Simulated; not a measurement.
# G0W0 on several functionals: InSe (P6_3/mmc), part 2 of 2

One-shot GW is not self-consistent; how far does the start matter for InSe (P6_3/mmc)?

G0W0 on several functionals, plane waves, PAW. Known limits of the many-body steps: not at the basis limit; screening runs away on this mesh; no spin-orbit coupling; coarse k mesh.

So far. Step 2 (G0W0 on LDA): The gap on the mesh goes from 0.13 eV to 0.87 eV, a correction of +0.74 eV. The program marks an edge row as in doubt. Between the two edge states, bare exchange in place of the xc potential would open the gap by 4.77 eV, and correlation takes back 4.03 eV.

The database entry behind the starting cell differs from later determinations by our own check (c about 1.7 % long), so it need not match the best structure at ambient conditions.

In doubt: masses and optical values from hybrid runs of this build are listed as unsure (step 4), which bears on the screening that GW takes from such a start.

## (3) G0W0 on PBE

One-shot GW remembers its start. Another functional's orbitals and levels show by how much.

This step: G0W0 on PBE, plane waves, PAW.

The input, input.yaml:

```yaml
crystal:
  lattice:
    - [4.05, 0.0, 0.0]
    - [-2.025, 3.5074028853, 0.0]
    - [0.0, 0.0, 16.93]
  atoms:
    - { symbol: In, position: [0.3333333333, 0.6666666667, 0.167295402] }
    - { symbol: In, position: [0.6666666667, 0.3333333333, 0.667295402] }
    - { symbol: In, position: [0.3333333333, 0.6666666667, 0.332704598] }
    - { symbol: In, position: [0.6666666667, 0.3333333333, 0.832704598] }
    - { symbol: Se, position: [0.3333333333, 0.6666666667, 0.5918148106] }
    - { symbol: Se, position: [0.6666666667, 0.3333333333, 0.0918148106] }
    - { symbol: Se, position: [0.3333333333, 0.6666666667, 0.9081851894] }
    - { symbol: Se, position: [0.6666666667, 0.3333333333, 0.4081851894] }
kpoints:
  mp_grid: { grid: [6, 6, 2] }
hamiltonian:
  xc: pbe
scf:
  occupations: { method: fixed }
gw:
  n_empty_bands: 420
  ecut_chi: 84
  qp_bands: [v2, c2]
  qp_kpoints: band_edges
  screening: { model: contour_deformation }
```

On the command line:

```sh
$ dft run input.yaml --threads 2 --pin off --max-ram 92160MiB --backend cuda --events-out ev --progress --plain --runs-dir out --devices 1 --max-vram 13GiB  # rebuilt from the run's record
```

Numbers of over 12 decimals in the logs are rounded to 6 here.

The program printed:

```text
GPUs: using 1 of 1 available (devices: 1).
[...]
GPU FFT provider: cuFFT
GPU libraries: cuBLAS 13.8.2, cuFFT 12.4.0, cuSOLVER 12.3.4
Crystal: 8 atoms, lattice volume = 240.490 Å³
Basis set: ecut = 420 eV, 4701 PW (Γ)
Bands: 70, of which v1, the nominal top of the filled ones, is band 58 counted from 1 (57 counted from 0)
Symmetry: 24 space group operations
[...]
k-points: 14 of 72
[...]
GPU buffer pool allocated for 108000 grid points (all kernels)
[...]
SCF iter   1: F=—  HF=-44271.814367 eV  |F-HF|=—  |Δ(HF+E_count)|=         —  Δρ=1.43e-3  dr2=1.18e-2  ethr=1.77e-3  ⟨swp⟩=4.8  Hψ=3184  notcnv=0  defer=134
[...]
SCF iter   7: F=-44271.810606 eV  HF=-44271.810606 eV  |F-HF|=1.04e-8  |Δ(HF+E_count)|=   2.14e-7  Δρ=1.46e-6  dr2=5.48e-9  ethr=8.62e-11  ⟨swp⟩=9.9  Hψ=3594  notcnv=0
SCF 1 converged in 7 iterations: F = -44271.810606 eV  dr2 = 5.48e-9
[...]
NSCF: frozen V_eff on 14 k-points
[...]
G₀W₀ screening: q 1/14
[... further progress lines ...]
SCF converged after 7 iterations
Free energy (F): -44271.810606 eV
[...]
Internal energy: -44271.810606 eV  (E = F + TS)
E sigma→0 (E₀):  -44271.810606 eV
Fermi energy:    6.917637 eV
[...]
--- Band table (eV; the first three rows and the last of 14) ---
  k-point 0: bands = [... 54 lower, 5.7330, 5.8091, 5.8091, 6.9176, 7.2703, 8.5496, 8.9992, 9.0026, ... 8 higher]
  k-point 1: bands = [... 54 lower, 5.7784, 5.7784, 6.0444, 6.0444, 8.0818, 8.0818, 9.0090, 9.0090, ... 8 higher]
[...]
1    57      6.0444   -15.1477     1.1214   -13.7091  0.7064     5.6860     5.7273  root
     1    58      6.0444   -15.1477     1.1214   -13.7091  0.7064     5.6860     5.7273  root
     1    59      8.0818   -11.2883    -2.8679   -14.3591  0.7239     8.2935     8.2847  root
     1    60      8.0818   -11.2883    -2.8679   -14.3591  0.7239     8.2935     8.2847  root
     2    57      5.9090   -15.5301     1.3691   -13.4948  0.7042     5.4363     5.2428  root ?
     2    58      6.6824   -16.3769     1.3840   -14.6580  0.7113     6.2870     6.3475  root ?
     2    59      8.4834   -11.0735    -3.2973   -14.6652  0.7257     8.8079     8.7778  root
[...]
3    57      6.3584   -16.1628     1.4706   -14.3259  0.7086     5.9418     5.9921  root ?
     3    58      6.3584   -16.1628     1.4706   -14.3259  0.7086     5.9418     5.9921  root ?
[...]
4    57      5.7466   -15.4822     1.3499   -13.4657  0.7046     5.2763     5.0800  root ?
     4    58      5.9280   -15.7245     1.5519   -13.7660  0.7089     5.4578     5.5215  root ?
[...]
5    57      5.8468   -15.6546     1.5869   -13.6635  0.7065     5.3800     5.4426  root ?
[...]
12    57      5.2469   -15.1524     1.3904   -13.0828  0.7083     4.7309     4.5676  root ?
    12    58      5.2469   -15.1524     1.3904   -13.0828  0.7083     4.7309     4.5676  root ?
    12    59      8.5091    -6.5087    -3.3044    -9.8193  0.7375     8.5154     8.5154  root
    12    60      9.0400    -7.3015    -3.4330   -10.7985  0.7270     9.1045     9.1040  root
    13    57      5.3862   -15.8061     1.5076   -13.6259  0.7044     4.8940     4.7136  root ?
    13    58      5.3862   -15.8061     1.5076   -13.6259  0.7044     4.8940     4.7136  root ?
    13    59      8.7363    -6.7961    -3.3582   -10.1830  0.7337     8.7649     8.7649  root
    13    60      8.7363    -6.7961    -3.3582   -10.1830  0.7337     8.7649     8.7649  root
```

Elapsed: 41 s, on 1 × NVIDIA H100 80GB HBM3 (shared by 6 runs) with 2 threads of AMD EPYC 7R13 (Zen 3), shared host; peak memory 2.3 GiB; 58 s of CPU time.

Numbers from this step:

```yaml
bands_summed: 478
rpa_eps_infinity_on_this_mesh_eigenvalues: 8.106, 8.106, 34.19
plane_waves_in_the_screening_matrix: 379
q_points_in_the_mesh: 72
g0w0_gap_on_the_mesh: 0.9123 eV
k_of_the_valence_top: 0, 0, 0
k_of_the_conduction_bottom: 0, 0, 0
starting_gap_on_the_mesh: 0.3527 eV
z_at_the_valence_top: 0.7138
z_at_the_conduction_bottom: 0.7374
least_direct_g0w0_gap_on_the_computed_points: 0.9123 eV
```

Against the run with 6×6×2 mesh, 420 empty bands, screening to 84 eV on LDA, the gap moves by +0.04 eV, while the start moved by +0.23 eV.

## (4) G0W0 on HSE06

This step: G0W0 on HSE06, plane waves, PAW.

input.yaml, as its differences from that of step 3:

```diff
@@ -17,3 +17,3 @@
 hamiltonian:
-  xc: pbe
+  xc: hse06
 scf:
```

The program printed:

```text
GPUs: using 1 of 1 available (devices: 1).
[...]
davidson cushion auto → on  (no smearing: the cushion is to keep the highest requested band from converging to the state above it; pin scf.eigensolver.cushion to override)
[...]
GPU FFT provider: cuFFT
GPU libraries: cuBLAS 13.8.2, cuFFT 12.4.0, cuSOLVER 12.3.4
Crystal: 8 atoms, lattice volume = 240.490 Å³
Basis set: ecut = 420 eV, 4701 PW (Γ)
[...]
1    59      8.3146   -10.5542    -3.0357   -13.8179  0.7999     8.5432     8.5425  root
     1    60      8.3146   -10.5542    -3.0357   -13.8179  0.7999     8.5432     8.5425  root
[...]
13    57      4.8372   -15.6688     1.4597   -13.9839  0.7777     4.6110     4.6119  root
    13    58      4.8372   -15.6688     1.4597   -13.9839  0.7777     4.6110     4.6119  root
    13    59      8.8662    -6.4615    -3.2323    -9.7183  0.8045     8.8908     8.8908  root
    13    60      8.8662    -6.4615    -3.2323    -9.7183  0.8045     8.8908     8.8908  root
[key lines of the parts left out:]
Free energy (F): -44293.860726 eV
Fermi energy:    6.494166 eV
```

Run time: 2.5 min. Hardware: 1 × NVIDIA H100 80GB HBM3 (shared by 6 runs) with 2 threads; peak memory 3.5 GiB; 3.5 min of CPU time.

This step gave:

```yaml
bands_summed: 478
rpa_eps_infinity_on_this_mesh_eigenvalues: 6.158, 6.158, 6.508
plane_waves_in_the_screening_matrix: 379
g0w0_gap_on_the_mesh: 1.439 eV
k_of_the_valence_top: 0, 0, 0
k_of_the_conduction_bottom: 0, 0, 0
starting_gap_on_the_mesh: 1.080 eV
least_direct_g0w0_gap_on_the_computed_points: 1.439 eV
```

Against the run with 6×6×2 mesh, 420 empty bands, screening to 84 eV on PBE, the gap moves by +0.53 eV, while the start moved by +0.73 eV.

## (5) The starts together

All on the 6×6×2 mesh with 420 empty bands and screening to 84 eV. Times are wall times on 1 × NVIDIA H100 80GB HBM3 (shared by 6 runs) with 2 threads of AMD EPYC 7R13 (Zen 3), shared host, good to a factor of about two.

| start | starting gap (eV) | shift (eV) | G0W0 gap (eV) | RPA ε∞ (harmonic mean) | Z (valence, conduction) | time |
| --- | --- | --- | --- | --- | --- | --- |
| LDA | 0.13 | +0.74 | 0.87 | 13.42 | 0.56, 0.58 | 55 s |
| PBE | 0.35 | +0.56 | 0.91 | 10.87 | 0.71, 0.74 | 41 s |
| HSE06 | 1.08 | +0.36 | 1.44 | 6.27 | 0.79, 0.81 | 2.5 min |

The parts of the quasiparticle energy at the two band edges (eV; QP = start + Σx + Σc − Vxc):

| run | edge | start | Σx | Σc | Vxc | Z | QP |
| --- | --- | --- | --- | --- | --- | --- | --- |
| LDA | valence top | 6.60 | -16.21 | 1.10 | -15.02 | 0.56 | 6.52 |
| LDA | conduction bottom | 6.73 | -10.53 | -2.93 | -14.12 | 0.58 | 7.39 |
| PBE | valence top | 6.92 | -16.25 | 1.22 | -14.70 | 0.71 | 6.59 |
| PBE | conduction bottom | 7.27 | -10.39 | -3.02 | -13.64 | 0.74 | 7.50 |
| HSE06 | valence top | 6.49 | -16.29 | 1.11 | -15.03 | 0.79 | 6.34 |
| HSE06 | conduction bottom | 7.57 | -9.91 | -3.10 | -13.21 | 0.81 | 7.78 |

For a hybrid start, Vxc holds its share of exact exchange.

## (6) What came out

```
G0W0@LDA     : 0.87 eV (start 0.13 eV)
G0W0@PBE     : 0.91 eV (start 0.35 eV)
G0W0@HSE06   : 1.44 eV (start 1.08 eV)
known limits : not at the basis limit; screening runs away on this mesh; no spin-orbit coupling; coarse k mesh
```

**Reading.** The starting gaps span 0.95 eV and the G0W0 gaps 0.57 eV. Between LDA and HSE06, 0.57 eV of the 0.95 eV survives, 60 %. The smallest correction, +0.36 eV, is on HSE06, the start nearest to reproducing itself. Bands and cutoff are finite, so the gap is not at the basis limit. The miss can reach some tenths of an eV and take either sign; the mesh is an error of its own. The 6×6×2 mesh is coarse for this cell (its supercell is 24 Å along the shortest edge). The RPA ε∞ on it, from the LDA start, is 9.01 and 588.04; such meshes misread the long-range screening, most where the gap is narrow. For the LDA start: On this mesh the RPA ε∞ passes 90, more than nearly any semiconductor shows; a coarse mesh does this where one point with a narrow direct gap carries much weight. The screening is then too strong, and the G0W0 gap should not be taken as the material's. The many-body steps are scalar-relativistic: spin-orbit coupling is not in them. The program marks a band-edge row as in doubt, so the gap is less sure than its digits.

[Paths, hosts, dates, memory and timing lines, banners, echoed tables and standing remarks are left out of the program output.]

[Logs are printed without paths, hosts, clocks, repeated set-up lines and the standing remarks that a program may print on its own settings, such as how far it seeks lower states.]

[Runs of the session that timed out or met a known fault of the program may be left out.]

[Cells called generated may have been cut or substituted from an entry of the Crystallography Open Database or the Materials Project.]

[Hosts, paths, dates, database ids (printed as entryN), source tags and the programs' standing remarks are cut or masked in the printed files.]
